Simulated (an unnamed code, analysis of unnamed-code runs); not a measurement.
# BPO4 (I-4), nudged elastic band: V_O hop (2.4 Å) (q = +1), part 2 of 4

Aim: the barrier of one jump in BPO4 (I-4) at charge +1: V_O hop (2.4 Å). The model is a cell of 48 host atoms with 1 O taken out; O is the atom that moves.

unnamed code; plane-wave PAW DFT, PBEsol; nudged elastic band between two relaxed defect structures at fixed charge in a uniform background.

So far: Starting point; Relaxation of the start point, charge +1.

**3. Relaxation of the end point, charge +1**

Level of this step: plane-wave PAW DFT, PBEsol; relaxation of all atoms of a defect supercell at fixed charge in a uniform background (unnamed code).

The end point is relaxed in the same cell and settings, so that the two energies compare.

Contents of qp1_M1.end/input.yaml:

```yaml
crystal:
  lattice:
    - [-4.37728491, 4.37728491, 6.66684129]
    - [4.37728491, -4.37728491, 6.66684129]
    - [4.37728491, 4.37728491, -6.66684129]
  atoms:
    - { symbol: B, position: [0.125, 0.375, 0.25] }
    - { symbol: P, position: [0.0, 0.0, 0.0] }
[... 5 atom lines left out ...]
    - { symbol: O, position: [0.13244721, 0.19313196, 0.69859702] }
    - { symbol: O, position: [0.30686804, 0.00546505, 0.93931524] }
[... 9 atom lines left out ...]
    - { symbol: P, position: [0.0, 0.5, 0.5] }
[... 1 atom line left out ...]
    - { symbol: O, position: [0.30686804, 0.50546505, 0.93931524] }
[... 2 atom lines left out ...]
    - { symbol: B, position: [0.625, 0.375, 0.25] }
    - { symbol: P, position: [0.5, 0.0, 0.0] }
    - { symbol: O, position: [0.63244721, 0.19313196, 0.19859702] }
[... 2 atom lines left out ...]
    - { symbol: O, position: [0.494012, 0.434274, 0.301602] }
[... 7 atom lines left out ...]
    - { symbol: P, position: [0.5, 0.5, 0.0] }
    - { symbol: O, position: [0.63244721, 0.69313196, 0.19859702] }
    - { symbol: O, position: [0.80686804, 0.50546505, 0.43931524] }
[... 3 atom lines left out ...]
    - { symbol: P, position: [0.5, 0.5, 0.5] }
[... 3 atom lines left out ...]
    - { symbol: O, position: [0.56614981, 0.86755279, 0.56068476] }
total_charge: 1
basis:
  ecutwfc: 420
  xc_grid: 2
hamiltonian:
  xc: pbesol
kpoints:
  mp_grid: { grid: [1, 1, 1] }
magnetization:
  spin_polarized: true
  initial_magnetization: 1
  spin_locking: { lock_magnetization: hard }
scf:
  occupations: { method: fixed }
  max_iter: 80
output:
  forces: true
relax:
  f_tol: 0.02
  max_steps: 70
  random_displacement: { amplitude: 0.03, seed: 5083 }
```

Run with:

```bash
$ dft run input.yaml --threads 4 --pin off --max-ram 7536MiB --backend cpu --events-out ev --progress --plain --runs-dir out
```

Numbers of over 12 decimals in the logs are rounded to 6 here.

What it wrote:

```text
[...]
Crystal: 47 atoms, lattice volume = 510.963 Å³
Basis set: ecut = 420 eV, 9987 PW (Γ), exchange–correlation on 128×128×128 points (8 copies of the dense FFT grid, shifted against one another)
Bands: 172, of which v1, the nominal top of the filled ones, is band 125 counted from 1 (124 counted from 0)
Symmetry: 1 space group operations
k-points: 1
[...]
Starting moments: Σ|m| = 1 μB on 47 of 47 sites
[...]
SCF iter   1: F=—  HF=-24580.134472 eV  |F-HF|=—  |Δ(HF+E_count)|=         —  Δρ=6.47e-2 (↑6.28e-2 ↓6.47e-2)  dr2=6.82e1  dr2_m=1.88e-1  M=1.000 μB ∫|m|=1.030 μB  β_m=0.30  ethr=3.10e-3  ⟨swp⟩=6.0  Hψ=1177  notcnv=0  defer=90
[...]
--- Relaxed structure (8 steps of the walk, 8 accepted, 0 SCFs on fresh bases) ---
  F+E_penalty+E_count = -24562.72467011 eV   max|allowed force component| = 1.610e-2 eV/Å
  atoms:
    - { symbol: B, position: [0.119665, 0.373106, 0.244309] }
    - { symbol: P, position: [-0.001397, -0.000237, -0.001197] }
    [... 6 atoms left out ...]
    - { symbol: O, position: [0.311135, 0.010455, 0.941098] }
    [... 11 atoms left out ...]
    - { symbol: O, position: [0.303457, 0.514845, 0.946180] }
    [... 2 atoms left out ...]
    - { symbol: B, position: [0.647032, 0.369623, 0.301444] }
    - { symbol: P, position: [0.497766, -0.004724, -0.012103] }
    - { symbol: O, position: [0.637854, 0.193624, 0.170410] }
    [... 2 atoms left out ...]
    - { symbol: O, position: [0.499280, 0.416324, 0.302146] }
    [... 7 atoms left out ...]
    - { symbol: P, position: [0.496938, 0.508419, 0.004908] }
    - { symbol: O, position: [0.635996, 0.698918, 0.199309] }
    - { symbol: O, position: [0.808351, 0.506917, 0.443284] }
    [... 3 atoms left out ...]
    - { symbol: P, position: [0.496068, 0.496857, 0.502894] }
    [... 4 atoms left out ...]
[key lines of the parts left out:]
SCF converged after 3 iterations
Magnetization: 1.0000 μB (125.0000 up, 124.0000 down)
Free energy (F): -24562.724670 eV
Fermi energy:    3.969242 (↑ 3.969242, ↓ 2.577746) eV
```

It took 25 s on 4 threads of Arm Neoverse V2, shared host; peak memory 0.81 GiB; 95 s of CPU time.

Relaxation path:

```tsv
step	energy less that of the first step (eV)	largest force component (eV/Å)
1	0.0000	3.8219
2	-1.3253	2.9476
3	-2.2179	1.7993
4	-2.4024	0.4268
5	-2.4260	0.3649
6	-2.4416	0.1178
7	-2.4430	0.0161
8	-2.4430	0.0161
```

The atoms that moved most (Å, from the sites as typed, ahead of the random displacement, the mean shift of all atoms taken out):

```tsv
atom	dx	dy	dz	length
B24	0.103	0.345	-0.233	0.429
O26	-0.147	-0.102	0.226	0.288
O29	-0.101	0.104	-0.090	0.170
O10	-0.026	0.014	-0.093	0.097
O22	-0.080	-0.042	-0.011	0.091
O21	0.084	-0.026	-0.007	0.089
P25	-0.066	-0.042	0.033	0.085
O35	0.013	-0.010	-0.081	0.083
```

Neighbours of O29 at the end:

```tsv
atom	distance (Å)
B24	1.382
P43	1.578
O39	2.359
O26	2.402
O35	2.427
O15	2.510
O44	2.570
O9	3.037
```

Numbers from this step:

```
free energy                                                                                       : -24562.7247 eV
total moment                                                                                      : 1 μB
integral of the absolute spin density                                                             : 1.047 μB
spin contamination                                                                                : 0.001596
largest move from the ideal geometry of this structure, a common shift of the far atoms taken out : 0.4364 Å
```

The relaxation gained 2.443 eV and ended with a largest force component of 0.016 eV/Å. The end lies within 1 meV of the start.

(Part 2 of 4 ends here.)

[Logs are printed without paths, hosts, clocks, repeated set-up lines and the standing remarks that a program may print on its own settings, such as how far it seeks lower states.]

[Hosts, paths, dates, database ids (printed as entryN), source tags and the programs' standing remarks are cut or masked in the printed files.]
